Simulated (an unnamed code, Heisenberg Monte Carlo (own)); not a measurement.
# SrFe2As2: checking a spin model with pencil and paper

Given the computed couplings of SrFe2As2, work out by hand what they imply, and check the program's own numbers.

Main program and level: unnamed code; PBEsol; plane-wave spin-polarised DFT, collinear, default PAW files, exchange couplings from one run's states.

In doubt: couplings from runs with rigid moments are approximate, which bears on exchange couplings and what follows from them; warnings of the run leave room for a lower electronic state (unnamed code), so energies may not be the lowest and differences between runs may mislead.

**1. Starting point**

The structure is tetragonal, space group I4/mmm (No. 139). The conventional cell has a = 3.924 Å, b = 3.924 Å, c = 12.364 Å, α = 90.00°, β = 90.00°, γ = 90.00°. Nearest to Sr lie 8 As at 3.27 Å and 8 Fe at 3.66 Å. Nearest to Fe lie 4 As at 2.39 Å and 4 Fe at 2.77 Å and 4 Sr at 3.66 Å. As has 4 Fe at 2.39 Å and 4 Sr at 3.27 Å nearest. Farther neighbours are not listed.

**2. Given**

The input, input.yaml:

```yaml
crystal:
  lattice:
    - [-1.96215, 1.96215, 6.1822]
    - [1.96215, -1.96215, 6.1822]
    - [3.9243, 3.9243, -12.3644]
  atoms:
    - { symbol: Sr, position: [0.0, 0.0, 0.0] }
    - { symbol: Sr, position: [0.0, 0.0, 0.5] }
    - { symbol: Fe, position: [0.25, 0.75, 0.25], spin: 1.9 }
    - { symbol: Fe, position: [0.25, 0.75, 0.75], spin: -1.9 }
    - { symbol: Fe, position: [0.75, 0.25, 0.25], spin: -1.9 }
    - { symbol: Fe, position: [0.75, 0.25, 0.75], spin: 1.9 }
    - { symbol: As, position: [0.36, 0.36, 0.0] }
    - { symbol: As, position: [0.36, 0.36, 0.5] }
    - { symbol: As, position: [0.64, 0.64, 0.0] }
    - { symbol: As, position: [0.64, 0.64, 0.5] }
magnetization:
  spin_polarized: true
kpoints:
  mp_grid: { grid: [16, 16, 8] }
  band_path:
    path:
      - [0.0, 0.0, 0.0]
      - [-0.5, -0.5, 1.0]
      - [-0.3003672584, -0.6996327416, 1.0]
      - [0.3003672584, -0.3003672584, 0.0]
      - [0.0, 0.0, 0.0]
      - [0.0, 0.0, -0.5]
      - [0.3003672584, -0.3003672584, -0.5]
    npoints: 11
hamiltonian:
  xc: pbesol
scf:
  occupations: { method: fermi_dirac, width: 0.05 }
  lower_state_search: "off"
output:
  write_bands: true
  eigenstates:
    nscf_kmesh: { grid: [20, 20, 10] }
    top_band: c144
    exchange_couplings: { magnetic: [{ species: Fe }] }
checkpoint:
  read: ground.run
```

Launch:

```sh
dft run input.yaml --threads 8 --pin off --max-ram 15360MiB --backend cpu --events-out ev --progress --plain --runs-dir out
```

Numbers of over 12 decimals in the logs are rounded to 6 here.

Output:

```text
[...]
k-point 0 ↑: bands = [... 68 lower, 11.4508, 11.6074, 11.8065, 12.2424, 12.4955, 12.7639, 12.9019, 13.1253, ... 15 higher]
  k-point 1 ↑: bands = [... 68 lower, 11.4188, 11.6337, 11.7840, 12.1620, 12.6570, 12.7855, 12.8415, 13.0590, ... 15 higher]
  k-point 2 ↑: bands = [... 68 lower, 11.6970, 11.7660, 11.7804, 12.1038, 12.7218, 12.8329, 12.8978, 13.0851, ... 15 higher]
  k-point 332 ↓: bands = [... 68 lower, 11.6514, 11.6514, 12.2069, 12.2069, 12.3947, 12.3947, 13.2787, 13.2787, ... 15 higher]
[key lines of the parts left out:]
SCF converged after 3 iterations
Magnetization: -0.0000 μB (72.0000 up, 72.0000 down)
Free energy (F): -44037.610394 eV
Fermi energy:    12.301581 eV
```

It took 37 min on 8 threads of Arm Neoverse V2, shared host; peak memory 11 GiB; 4.9 h of CPU time.

No rotation is typed; constrained moments failed or did not fit here, and the run fell back to rigid ones.

This run about the antiferromagnetic state, at rigid moments, gave the couplings below. The convention is E = −Σ J_ij e_i·e_j over ordered pairs of unit vectors, so every pair counts twice and J > 0 favours parallel moments. The Fe atoms that carry the moments see the same couplings, so one of them stands for all; s is +1 for neighbours whose moment is parallel in this state and −1 for opposed ones.

```tsv
distance (Å)	neighbours z	s	J (meV)
2.77	2	-1	-23.1
2.77	2	+1	2.18
3.92	4	-1	-10.8
5.55	2	+1	-0.536
5.55	2	+1	-2.61
6.18	2	-1	-2.05
6.20	4	-1	0.169
6.20	4	+1	2.29
6.78	4	+1	0.229
6.78	4	-1	-0.619
7.32	4	+1	0.0619
7.32	4	+1	-0.435
7.85	4	+1	0.195
8.31	4	-1	0.296
8.31	4	-1	0.216
8.32	2	-1	-0.479
8.32	2	+1	-0.132
```

Shells beyond 8.32 Å are left out: from this cut on the running sum stays, over the next shells, within 2.5 % of the sum out to 10.0 Å, so closeness to the program's value is partly built in; the exercise shows the formula.

**3. The molecular field**

In mean field each spin sees h = 2 J₀ m along its own direction, with J₀ = Σ z s J (the 2 comes from counting each pair twice). For classical unit spins m = coth x − 1/x with x = h/k_BT, which is x/3 for small x, so order sets in at k_BT = 2 J₀/3.

| distance (Å) | z × s × J | term (meV) | running J₀ (meV) | 2 J₀/3k_B (K) |
| --- | --- | --- | --- | --- |
| 2.77 | 2 × (-1) × (-23.1) | 46.2 | 46.2 | 357 |
| 2.77 | 2 × (+1) × (2.18) | 4.36 | 50.6 | 391 |
| 3.92 | 4 × (-1) × (-10.8) | 43.2 | 93.8 | 725 |
| 5.55 | 2 × (+1) × (-0.536) | -1.07 | 92.7 | 717 |
| 5.55 | 2 × (+1) × (-2.61) | -5.22 | 87.5 | 677 |
| 6.18 | 2 × (-1) × (-2.05) | 4.1 | 91.6 | 708 |
| 6.20 | 4 × (-1) × (0.169) | -0.676 | 90.9 | 703 |
| 6.20 | 4 × (+1) × (2.29) | 9.16 | 100 | 774 |
| 6.78 | 4 × (+1) × (0.229) | 0.916 | 101 | 781 |
| 6.78 | 4 × (-1) × (-0.619) | 2.48 | 103 | 800 |
| 7.32 | 4 × (+1) × (0.0619) | 0.248 | 104 | 802 |
| 7.32 | 4 × (+1) × (-0.435) | -1.74 | 102 | 789 |
| 7.85 | 4 × (+1) × (0.195) | 0.78 | 103 | 795 |
| 8.31 | 4 × (-1) × (0.296) | -1.18 | 102 | 786 |
| 8.31 | 4 × (-1) × (0.216) | -0.864 | 101 | 779 |
| 8.32 | 2 × (-1) × (-0.479) | 0.958 | 102 | 786 |
| 8.32 | 2 × (+1) × (-0.132) | -0.264 | 101 | 784 |

With k_B = 0.08617 meV/K: T = 2 × 101.4 / (3 × 0.08617) = 784 K. The program, summing all shells, gives 791 K.

**4. Energies of other orders**

The energy of a collinear order is −Σ z s J a spin, with the signs s of that order. Summed by program over every pair out to 10.0 Å, against the free energies of self-consistent runs at a smearing of 0.05 eV (meV a magnetic atom, above «antiferro q=(0,0,1/2) +−−+»; q in fractions of the reciprocal vectors of the smallest cell):

| typed order | from the couplings | self-consistent | largest moment (μB) |
| --- | --- | --- | --- |
| antiferro q=(0,1/2,0) +−+− | 91.1 | 74.0 | 1.67 |
| antiferro +− | 110 | 75.8 | 1.68 |
| antiferro q=(1/2,1/2,1/2) +−−+ | 115 | 89.8 | 1.61 |
| antiferro q=(1/2,1/2,1/2) +−+− | 174 | 124 | 0.58 |

**5. Results**

- J₀ from the table: 101 meV
- mean-field temperature by hand: 784 K
- mean-field temperature of the program: 791 K

The table gives J₀ = 101 meV and a mean-field temperature of 784 K, 0.79 % from the program's value. Summed by distance, the neighbours at 2.77 Å support the order most, with 50.6 meV. The negative terms, 7 of 17, work against the order and lower J₀ by 11.0 meV together. The couplings miss the energies of the other orders by up to 45 %; leaving out the last 1 Å of pairs moves the sums by up to 1.64 meV. Fluctuations lower the estimate: 503 K by Tyablikov, 519 K by Monte Carlo (own code), smoothed heat-capacity peak and 562 K by its susceptibility peak, against 791 K in mean field.

To bear in mind: This exercise is set only for crystals whose listed pairs give the program's mean-field value within 4 %, so that agreement is no test of the method. Temperatures are for classical spins of fixed length. Couplings at rigid moments can miss size and sign. Moments collapsed or turned in other starts, so a Heisenberg model is a rough guide here. The cell is a database entry; whether it is the phase that this substance takes at low temperature was not checked, so the results belong to this structure alone. The program's own search for lower states was off in the run that this rests on.

[Logs and program files are shortened in this print: banners, set-up blocks, solver, clock and traceback lines can be left out without a mark of their own.]

[Logs are printed without paths, hosts, clocks, repeated set-up lines and the standing remarks that a program may print on its own settings, such as how far it seeks lower states.]

[Hosts, paths, dates, database ids (printed as entryN), source tags and the programs' standing remarks are cut or masked in the printed files.]

[Where a cell is said to come from a database of computed structures, the database is the Materials Project.]
